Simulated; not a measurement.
# Preparing FeClO (Pmmn) as a host crystal

Aim: the runs on the perfect crystal FeClO (Pmmn) that a defect calculation needs first.

Program: an electronic-structure code. Level of theory: plane-wave PAW DFT, PBEsol+U; relaxation of the host's cell and atoms, in the first sound run; inputs show where later runs differ. Results are calculated unless marked as measured.

### Step 1. Set-up

Symmetry: Pmmn, No. 59, orthorhombic system. Conventional cell: a = 3.277 Å, b = 3.848 Å, c = 8.178 Å, α = 90.00°, β = 90.00°, γ = 90.00°. Nearest to Fe lie 4 O at 1.99 to 2.08 Å and 2 Cl at 2.38 Å. Cl has 2 Fe at 2.38 Å nearest. O has 4 Fe at 1.99 to 2.08 Å nearest. Farther neighbours and most contacts between anions are not listed.

### Step 2. Host cell relaxation

Cell and atoms are relaxed together, until forces and stress fall under their thresholds.

cell/input.yaml

```yaml
crystal:
  lattice:
    - [3.2769045, 0.0, 0.0]
    - [0.0, 3.8481086, 0.0]
    - [0.0, 0.0, 8.1780163]
  atoms:
    - { symbol: Fe, position: [0.5, 0.0, 0.10924739], spin: 5.0 }
    - { symbol: Fe, position: [0.0, 0.5, 0.89075261], spin: 5.0 }
    - { symbol: Cl, position: [0.0, 0.0, 0.31957286] }
    - { symbol: Cl, position: [0.5, 0.5, 0.68042714] }
    - { symbol: O, position: [0.0, 0.0, 0.95295788] }
    - { symbol: O, position: [0.5, 0.5, 0.04704212] }
magnetization:
  spin_polarized: true
  initial_magnetization: 10
  spin_locking: { lock_magnetization: hard }
basis:
  ecutwfc: 420
  xc_grid: 2
hamiltonian:
  xc: pbesol
  hubbard: { sites: [{ species: Fe, l: d, u_eff: 4.0 }] }
kpoints:
  mp_grid: { grid: [8, 7, 4] }
scf:
  occupations: { method: fixed }
  max_iter: 100
relax:
  f_tol: 0.005
  max_steps: 60
  cell: {}
output:
  forces: true
  stress: true
checkpoint:
  write: "../cell.run"
  compress: false
  write_wavefunctions: false
  write_every: 100000
```

The run is started by

```bash
$ dft run input.yaml --threads 8 --pin off --max-ram 15073MiB --backend cpu --events-out ev --progress --plain --runs-dir out
```

Numbers of over 12 decimals in the logs are rounded to 6 here.

The log of the run:

```text
[... repeated set-up lines and file paths are left out, and long positions are rounded to six places ...]
Fe: projections on atomic orbitals take those of the free atom [Ne] 3s2 3p6 3d6 4s2, of charge +0.00 (hamiltonian.pseudopotentials.projection_atoms); the dataset's partial waves leave at most 1.1e-6 of an orbital's norm unspanned inside its sphere
Cl: projections on atomic orbitals take those of the free atom [Ne] 3s2 3p5, of charge +0.00 (hamiltonian.pseudopotentials.projection_atoms); the dataset's partial waves leave at most 2.1e-7 of an orbital's norm unspanned inside its sphere
O: projections on atomic orbitals take those of the free atom [He] 2s2 2p4, of charge +0.00 (hamiltonian.pseudopotentials.projection_atoms); the dataset's partial waves leave at most 1.9e-8 of an orbital's norm unspanned inside its sphere
Engine: dft, aarch64-unknown-linux-gnu
Pseudopotentials: kind: paw
Pseudopotential: Fe, paw, valence charge 16, recommended cutoff 420 eV (normal), Fe.paw
Pseudopotential: Cl, paw, valence charge 7, recommended cutoff 420 eV (normal), Cl.paw
Pseudopotential: O, paw, valence charge 6, recommended cutoff 420 eV (normal), O.paw
Functional definition: PBEsol
  exchange = pbesol_x
  correlation = pbesol_c
Crystal: 6 atoms, lattice volume = 103.124 Å³
Basis set: ecut = 420 eV, 2029 PW (Γ), exchange–correlation on 48×54×120 points (8 copies of the dense FFT grid, shifted against one another)
Bands: 41, of which v1, the nominal top of the filled ones, is band 29 counted from 1 (28 counted from 0)
Symmetry: 8 space group operations
Space group: Pmmn (ITA 59), of the structure as read, at distance tolerance 4.7e-5 Å
Magnetic group: BNS 59.405 (UNI 503), of the structure as read, at distance tolerance 4.7e-5 Å
k-points: 60 of 224
Non-local potential: Fe, projectors of the file, l = 0: 3, l = 1: 2, l = 2: 3, l = 3: 1
Non-local potential: Cl, projectors of the file, l = 0: 2, l = 1: 2, l = 2: 2
Non-local potential: O, projectors of the file, l = 0: 2, l = 1: 2, l = 2: 1
PAW form: soft (Blöchl's): semilocal exchange-correlation on the pseudo side does not see the compensation charge
PAW frozen core: Fe, regenerated for the run's functional, and the local potential with it (the file was generated under x = pbe(κ = 0.804, μ = 0.219515), c = pbe(β = 0.066725))
PAW frozen core: Cl, regenerated for the run's functional, and the local potential with it (the file was generated under x = pbe(κ = 0.804, μ = 0.219515), c = pbe(β = 0.066725))
PAW frozen core: O, regenerated for the run's functional, and the local potential with it (the file was generated under x = pbe(κ = 0.804, μ = 0.219515), c = pbe(β = 0.066725))
PAW one-centre angular grid: Fe, 590 points (default); XC on 64 Gauss nodes
PAW one-centre angular grid: Cl, 110 points (default); XC on 64 Gauss nodes
PAW one-centre angular grid: O, 110 points (default); XC on 64 Gauss nodes
Initial density: superposition of atomic densities (chi_scale 0.1, normalization cell, long waves kept (reshape's long-wave potential 0.14 eV rms))
Starting moments: Σ|m| = 10 μB on 2 of 6 sites
Initial wavefunctions: pseudopotential atomic-orbital guess
Functional: x = pbesol(κ = 0.804, μ = 0.123457), c = pbesol(β = 0.046)
iter 1 solved again at ethr=2.60e-3 eV; its pass at ethr=3.10e-3 eV (dr2=1.51e0 eV) is discarded
SCF iter   1: F=—  HF=-12137.078985 eV  |F-HF|=—  |Δ(HF+E_count)|=         —  Δρ=4.12e-2 (↑2.39e-2 ↓4.12e-2)  dr2=1.53e0  dr2_m=7.19e-1  M=10.000 μB ∫|m|=10.000 μB  β_m=0.30  ethr=2.60e-3  ⟨swp⟩=1.0  Hψ=22652  notcnv=0  defer=325
preconditioner: auto → Resta (q_TF=auto, 2.479 Å⁻¹)  ε∞=5.7  [insulator: Δε(μ)=1.129 eV  Ē_g=10.977 eV  n_scr=26 (ndim 8)  ℏωp=23.7 eV  f_vac=0.149  ε∞_Penn≈5.7]
spin=Collinear: Resta preconditioning applied to the charge; magnetization (m = ρ↑ − ρ↓) channel mixes plain (no charge-response kernel on spin).
SCF iter   2: F=—  HF=-12137.599955 eV  |F-HF|=—  |Δ(HF+E_count)|=   5.21e-1  Δρ=2.36e-2 (↑2.08e-2 ↓2.36e-2)  dr2=4.69e-1  dr2_m=3.17e-1  M=10.000 μB ∫|m|=10.000 μB  β_m=0.54  ethr=2.60e-3  ⟨swp⟩=2.5  Hψ=6649  notcnv=0  defer=757
SCF iter   3: F=—  HF=-12138.342598 eV  |F-HF|=—  |Δ(HF+E_count)|=   7.43e-1  Δρ=2.32e-2 (↑4.57e-3 ↓2.32e-2)  dr2=4.48e-1  dr2_m=1.44e-1  M=10.000 μB ∫|m|=10.000 μB  β_m=0.50  ethr=8.09e-4  ⟨swp⟩=2.0  Hψ=8524  notcnv=0  defer=755
SCF iter   4: F=—  HF=-12138.343565 eV  |F-HF|=—  |Δ(HF+E_count)|=   9.67e-4  Δρ=3.85e-3 (↑3.85e-3 ↓3.31e-3)  dr2=1.14e-2  dr2_m=9.39e-3  M=10.000 μB ∫|m|=10.001 μB  β_m=0.57  ethr=7.72e-4  ⟨swp⟩=2.0  Hψ=6673  notcnv=0  defer=756
SCF iter   5: F=—  HF=-12138.350447 eV  |F-HF|=—  |Δ(HF+E_count)|=   6.88e-3  Δρ=2.80e-3 (↑1.00e-3 ↓2.80e-3)  dr2=6.72e-3  dr2_m=2.80e-3  M=10.000 μB ∫|m|=10.001 μB  β_m=0.78  ethr=1.96e-5  ⟨swp⟩=2.0  Hψ=6182  notcnv=0  defer=1198
SCF iter   6: F=—  HF=-12138.352701 eV  |F-HF|=—  |Δ(HF+E_count)|=   2.25e-3  Δρ=2.76e-4 (↑2.76e-4 ↓2.74e-4)  dr2=3.93e-4  dr2_m=1.14e-5  M=10.000 μB ∫|m|=10.002 μB  β_m=0.89  ethr=1.16e-5  ⟨swp⟩=2.3  Hψ=6788  notcnv=0  defer=1198
SCF iter   7: F=—  HF=-12138.352884 eV  |F-HF|=—  |Δ(HF+E_count)|=   1.82e-4  Δρ=2.26e-4 (↑9.27e-5 ↓2.26e-4)  dr2=7.81e-5  dr2_m=6.98e-6  M=10.000 μB ∫|m|=10.002 μB  β_m=0.94  ethr=6.78e-7  ⟨swp⟩=2.1  Hψ=6769  notcnv=0  defer=1196
SCF iter   8: F=—  HF=-12138.352918 eV  |F-HF|=—  |Δ(HF+E_count)|=   3.42e-5  Δρ=9.00e-5 (↑3.32e-5 ↓9.00e-5)  dr2=1.31e-5  dr2_m=1.39e-6  M=10.000 μB ∫|m|=10.002 μB  β_m=0.97  ethr=1.35e-7  ⟨swp⟩=2.1  Hψ=6331  notcnv=0  defer=665
SCF iter   9: F=—  HF=-12138.352924 eV  |F-HF|=—  |Δ(HF+E_count)|=   5.99e-6  Δρ=8.54e-6 (↑5.50e-6 ↓8.54e-6)  dr2=2.42e-7  dr2_m=8.69e-9  M=10.000 μB ∫|m|=10.002 μB  β_m=0.99  ethr=2.26e-8  ⟨swp⟩=2.2  Hψ=6604  notcnv=0  defer=893
SCF iter  10: F=—  HF=-12138.352924 eV  |F-HF|=—  |Δ(HF+E_count)|=   4.02e-7  Δρ=7.07e-6 (↑4.75e-6 ↓7.07e-6)  dr2=1.18e-7  dr2_m=2.95e-9  M=10.000 μB ∫|m|=10.002 μB  β_m=0.99  ethr=1.72e-10  ⟨swp⟩=4.1  Hψ=14456  notcnv=0
SCF iter  11: F=-12138.352924 eV  HF=-12138.352924 eV  |F-HF|=1.01e-9  |Δ(HF+E_count)|=   7.49e-8  Δρ=2.35e-6 (↑1.73e-6 ↓2.35e-6)  dr2=1.39e-8  dr2_m=4.42e-10  M=10.000 μB ∫|m|=10.002 μB  ethr=1.72e-10  ⟨swp⟩=4.0  Hψ=14092  notcnv=0
SCF 1 converged in 11 iterations: F = -12138.352924 eV  dr2 = 1.39e-8
  greatest PAW one-centre occupation: 1.002 electrons in one spin orbital (limit 2), on the Fe atom at site 1 (counted from 0), in its partial waves of l = 1
[...]
E_closure    = -0.000000  (closes the sum)
  Σ components = -12138.356349   (vs F -12138.356349, Δ=0.00e0)
--- Forces (eV/Å), atoms counted from 1 ---
  atom   1  Fe     0.00000000     0.00000000     0.00274915
  atom   2  Fe    -0.00000000    -0.00000000    -0.00274915
  atom   3  Cl     0.00000000    -0.00000000    -0.00130573
  atom   4  Cl    -0.00000000     0.00000000     0.00130573
  atom   5  O     -0.00000000    -0.00000000     0.00073251
  atom   6  O      0.00000000     0.00000000    -0.00073251
  max |Σ_I F_I| component: 5.42e-19 eV/Å
--- Stress (GPa, compression-positive) ---
       -0.012672       0.000000       0.000000
        0.000000      -0.007749       0.000000
        0.000000       0.000000       0.029119
  P = ⅓ Tr σ = 0.0029 GPa (0.029 kbar)
Occupation matrices written to <dir>
--- The result so far, ahead of a search for a lower minimum behind the relaxation; the run's own can be another ---
--- Relaxed structure (6 steps of the walk, 6 accepted, 2 SCFs on fresh bases) ---
  F+E_penalty+E_count = -12138.35634873 eV   max|allowed force component| = 2.749e-3 eV/Å   (the final SCF, on the basis selected at the relaxed cell)
  cell:  # Å, volume = 105.5616 Å³
    - [3.277119, 0, -3.1936762889463736e-18]
    - [0, 3.871107, 0]
    - [-7.970307571650913e-18, 0, 8.321061]
  atoms:
    - { symbol: Fe, position: [0.5, 0, 0.107355] }
    - { symbol: Fe, position: [-2.62151084211518e-19, 0.500000, 0.892645] }
    - { symbol: Cl, position: [7.417895105252314e-19, 0, 0.314218] }
    - { symbol: Cl, position: [0.5, 0.500000, 0.685782] }
    - { symbol: O, position: [-2.0876999120282233e-19, 0, 0.954465] }
    - { symbol: O, position: [0.5, 0.500000, 0.045535] }
--- Search for a lower minimum behind the relaxation: the rows below count on from the relaxation's ---
Initial density: superposition of atomic densities (chi_scale 0.1, normalization cell, long waves kept (reshape's long-wave potential 0.15 eV rms))
iter 1 solved again at ethr=2.58e-3 eV; its pass at ethr=3.10e-3 eV (dr2=1.50e0 eV) is discarded
SCF iter   1: F=—  HF=-12137.077276 eV  |F-HF|=—  |Δ(HF+E_count)|=         —  Δρ=4.10e-2 (↑2.34e-2 ↓4.10e-2)  dr2=1.52e0  dr2_m=7.21e-1  M=10.000 μB ∫|m|=10.000 μB  β_m=0.30  ethr=2.58e-3  ⟨swp⟩=1.0  Hψ=22688  notcnv=0  defer=350
SCF iter   2: F=—  HF=-12137.600988 eV  |F-HF|=—  |Δ(HF+E_count)|=   5.24e-1  Δρ=2.33e-2 (↑2.06e-2 ↓2.33e-2)  dr2=4.68e-1  dr2_m=3.16e-1  M=10.000 μB ∫|m|=10.000 μB  β_m=0.54  ethr=2.58e-3  ⟨swp⟩=2.5  Hψ=6644  notcnv=0  defer=754
SCF iter   3: F=—  HF=-12138.346190 eV  |F-HF|=—  |Δ(HF+E_count)|=   7.45e-1  Δρ=2.33e-2 (↑4.50e-3 ↓2.33e-2)  dr2=4.64e-1  dr2_m=1.48e-1  M=10.000 μB ∫|m|=10.000 μB  β_m=0.50  ethr=8.07e-4  ⟨swp⟩=2.0  Hψ=8466  notcnv=0  defer=751
SCF iter   4: F=—  HF=-12138.346692 eV  |F-HF|=—  |Δ(HF+E_count)|=   5.03e-4  Δρ=3.80e-3 (↑3.80e-3 ↓3.35e-3)  dr2=1.14e-2  dr2_m=9.62e-3  M=10.000 μB ∫|m|=10.001 μB  β_m=0.57  ethr=8.00e-4  ⟨swp⟩=2.0  Hψ=6801  notcnv=0  defer=755
SCF iter   5: F=—  HF=-12138.353794 eV  |F-HF|=—  |Δ(HF+E_count)|=   7.10e-3  Δρ=2.82e-3 (↑9.90e-4 ↓2.82e-3)  dr2=6.96e-3  dr2_m=2.88e-3  M=10.000 μB ∫|m|=10.002 μB  β_m=0.78  ethr=1.96e-5  ⟨swp⟩=2.0  Hψ=6181  notcnv=0  defer=1199
SCF iter   6: F=—  HF=-12138.356108 eV  |F-HF|=—  |Δ(HF+E_count)|=   2.31e-3  Δρ=2.83e-4 (↑2.78e-4 ↓2.83e-4)  dr2=4.20e-4  dr2_m=1.20e-5  M=10.000 μB ∫|m|=10.002 μB  β_m=0.89  ethr=1.20e-5  ⟨swp⟩=2.4  Hψ=6816  notcnv=0  defer=1198
SCF iter   7: F=—  HF=-12138.356302 eV  |F-HF|=—  |Δ(HF+E_count)|=   1.95e-4  Δρ=2.28e-4 (↑9.46e-5 ↓2.28e-4)  dr2=8.07e-5  dr2_m=7.25e-6  M=10.000 μB ∫|m|=10.002 μB  β_m=0.94  ethr=7.25e-7  ⟨swp⟩=2.2  Hψ=6813  notcnv=0  defer=1199
SCF iter   8: F=—  HF=-12138.356341 eV  |F-HF|=—  |Δ(HF+E_count)|=   3.92e-5  Δρ=9.32e-5 (↑3.52e-5 ↓9.32e-5)  dr2=1.46e-5  dr2_m=1.54e-6  M=10.000 μB ∫|m|=10.002 μB  β_m=0.97  ethr=1.39e-7  ⟨swp⟩=2.0  Hψ=6476  notcnv=0  defer=737
SCF iter   9: F=—  HF=-12138.356348 eV  |F-HF|=—  |Δ(HF+E_count)|=   6.87e-6  Δρ=8.88e-6 (↑5.80e-6 ↓8.88e-6)  dr2=2.88e-7  dr2_m=1.12e-8  M=10.000 μB ∫|m|=10.002 μB  β_m=0.96  ethr=2.52e-8  ⟨swp⟩=2.2  Hψ=6655  notcnv=0  defer=930
SCF iter  10: F=—  HF=-12138.356349 eV  |F-HF|=—  |Δ(HF+E_count)|=   4.43e-7  Δρ=8.06e-6 (↑4.78e-6 ↓8.06e-6)  dr2=1.50e-7  dr2_m=4.69e-9  M=10.000 μB ∫|m|=10.002 μB  β_m=0.98  ethr=1.72e-10  ⟨swp⟩=3.0  Hψ=11247  notcnv=0
SCF iter  11: F=-12138.356349 eV  HF=-12138.356349 eV  |F-HF|=9.82e-11  |Δ(HF+E_count)|=   9.74e-8  Δρ=2.50e-6 (↑1.73e-6 ↓2.50e-6)  dr2=1.58e-8  dr2_m=6.09e-10  M=10.000 μB ∫|m|=10.002 μB  ethr=1.72e-10  ⟨swp⟩=2.8  Hψ=9449  notcnv=0
SCF 1 converged in 11 iterations: F = -12138.356349 eV  dr2 = 1.58e-8
a single-point calculation of the run's input, under the relaxation's own `scf.mixing.negative_modes` where the relaxation goes by `scf.lower_state_search: light` itself or types `scf.max_iter`, was made at the relaxed geometry, from the atoms, in 11 SCF [...]
SCF converged after 8 iterations
Stability checked in part: among states of this total moment the steps that led to this state did not find it unstable. No probe was made; neither looks for a lower state of another moment (fixed_total_moment; see scf.lower_state_search)
Magnetization: 10.0000 μB (34.0000 up, 24.0000 down)
Absolute magnetization: 10.0018 μB (∫|ρ↑−ρ↓|, with the PAW one-centre terms)
Spin contamination: 0.0079 ħ² per cell (⟨S²⟩ above its minimum at these occupations)
Per-site moments (μB) at R_I (Å): [(3.880208, 0.826132), (3.880208, 0.826132), (0.206453, 0.980313), [... 3 left out ...]
Free energy (F): -12138.356349 eV
Harris-Foulkes:  -12138.356349 eV  (|F-HF|=2.36e-11)
Internal energy: -12138.356349 eV  (E = F + TS)
E sigma→0 (E₀):  -12138.356349 eV
Fermi energy:    4.810597 (↑ 4.810597, ↓ 4.092194) eV
--- Per-component energies (eV) ---
  E_band       = -988.728387
  E_kinetic    = 1336.750915
  E_local      = -11820.809589  (includes V_loc(G=0)·N_el)
  E_nonlocal   = 608.160513
  E_hartree    = 5140.808496
  E_xc         = -582.731236
  E_vxc        = -720.400174  (∫ρ·V_xc dr)
  E_hubbard    = 2.686525  (on-site DFT+U / exact-exchange correction)
  E_vhub       = -18.006655  (the Hubbard potential's part of the band-sum identity)
  E_paw        = -4257.818333  (= ΣΔE_a)
  E_vpaw       = -656.046773  (= ΣTr[D̂ρ^β])
  E_aug_tail   = 0.006478  (compensation charges beyond the density's cutoff)
  E_ewald      = -2565.995961
  E_core_change = 0.585843  (= ΣΔE_core)
  E_smearing   = -0.000000  (= −TS)
  E_closure    = -0.000000  (closes the sum)
  Σ components = -12138.356349   (vs F -12138.356349, Δ=0.00e0)
--- Forces (eV/Å), atoms counted from 1 ---
  atom   1  Fe     0.00000000     0.00000000     0.00274915
  atom   2  Fe    -0.00000000    -0.00000000    -0.00274915
  atom   3  Cl     0.00000000    -0.00000000    -0.00130573
  atom   4  Cl    -0.00000000     0.00000000     0.00130573
  atom   5  O     -0.00000000    -0.00000000     0.00073251
  atom   6  O      0.00000000     0.00000000    -0.00073251
  max |Σ_I F_I| component: 5.42e-19 eV/Å
--- Stress (GPa, compression-positive) ---
       -0.012672       0.000000       0.000000
        0.000000      -0.007749       0.000000
        0.000000       0.000000       0.029119
  P = ⅓ Tr σ = 0.0029 GPa (0.029 kbar)
--- Relaxed structure (6 steps of the walk, 6 accepted, 2 SCFs on fresh bases) ---
  F+E_penalty+E_count = -12138.35634873 eV   max|allowed force component| = 2.749e-3 eV/Å   (the final SCF, on the basis selected at the relaxed cell)
  cell:  # Å, volume = 105.5616 Å³
    - [3.277119, 0, -3.1936762889463736e-18]
    - [0, 3.871107, 0]
    - [-7.970307571650913e-18, 0, 8.321061]
  atoms:
    - { symbol: Fe, position: [0.5, 0, 0.107355] }
    - { symbol: Fe, position: [-2.62151084211518e-19, 0.500000, 0.892645] }
    - { symbol: Cl, position: [7.417895105252314e-19, 0, 0.314218] }
    - { symbol: Cl, position: [0.5, 0.500000, 0.685782] }
    - { symbol: O, position: [-2.0876999120282233e-19, 0, 0.954465] }
    - { symbol: O, position: [0.5, 0.500000, 0.045535] }
```

It took 70 s on 8 threads of Arm Neoverse N1, shared host; peak memory 0.92 GiB.

The steps of the relaxation:

```
step  energy less that of the first step (eV)  largest force component (eV/Å)  pressure (GPa)  volume (Å³)
   1                                   0.0000                          0.0696            0.61       103.12
   2                                  -0.0004                          0.0305            0.23       104.00
   3                                  -0.0001                          0.0221           -0.06       104.69
   4                                  -0.0002                          0.0040            0.02       104.76
   5                                  -0.0032                          0.0039            0.06       104.76
   6                                  -0.0026                          0.0041            0.00       105.23
   7                                  -0.0021                          0.0029           -0.01       105.56
  8*                                  -0.0034                          0.0027            0.00       105.56
```

Relaxation steps marked * repeat the geometry before them on a plane-wave basis chosen anew for their cell, so energy and pressure can jump there. The log counts 2 steps on a newly chosen plane-wave basis, not all of them marked here; energy and pressure can jump at such steps.

Forces are held to the 8 operations that the run works with; a distortion that breaks them can't arise in this run.

```
conventional cell, symmetrised  before  after  change
                         a (Å)   3.277  3.277  +0.0 %
                         b (Å)   3.848  3.871  +0.6 %
                         c (Å)   8.178  8.321  +1.7 %
              volume (Å³/atom)   17.19  17.59  +2.4 %
```

The atoms that moved most (Å, as changes of fractional coordinates times the final cell):

```
atom     dx     dy      dz  length
 Cl3  0.000  0.000  -0.045   0.045
 Cl4  0.000  0.000   0.045   0.045
 Fe2  0.000  0.000   0.016   0.016
 Fe1  0.000  0.000  -0.016   0.016
  O5  0.000  0.000   0.013   0.013
  O6  0.000  0.000  -0.013   0.013
```

Final coordinates:

```xyz
6
Lattice="3.2771 0.0000 0.0000 0.0000 3.8711 0.0000 0.0000 0.0000 8.3211" Properties=species:S:1:pos:R:3 pbc="T T T"
Fe    1.6386    0.0000    0.8933
Fe    0.0000    1.9356    7.4278
Cl    0.0000    0.0000    2.6146
Cl    1.6386    1.9356    5.7064
O     0.0000    0.0000    7.9422
O     1.6386    1.9356    0.3789
```

This step gave:

```
total moment                          : 10.00 μB
integral of the absolute spin density : 10.00 μB
site moments                          : 3.880, 3.880, 0.2065, 0.2065, 0.4190, 0.4190 μB
spin contamination                    : 0.007918
pressure                              : 0.002900 GPa
```

Site moment by atom:

```
atom  site moment (μB)
 Fe1              3.88
 Fe2              3.88
 Cl3              0.21
 Cl4              0.21
  O5              0.42
  O6              0.42
```

The relaxation ends with a largest force component of 0.0027 eV/Å and a pressure of 0.00 GPa.

(Part 1 of 3 ends here.)

[Logs are printed without paths, hosts, clocks, repeated set-up lines and the standing remarks that a program may print on its own settings, such as how far it seeks lower states.]

[Hosts, paths, dates, database ids (printed as entryN), source tags and the programs' standing remarks are cut or masked in the printed files.]

[Runs of the host that timed out are not shown.]

[For some hosts the program warned that the k-mesh of the response run may be too coarse for force constants and the static dielectric constant; such warnings are not always shown.]

[The program warned that the k-mesh of a response run behind this text may be too coarse: force constants, and the static dielectric constant and all else formed from them, are not shown converged.]
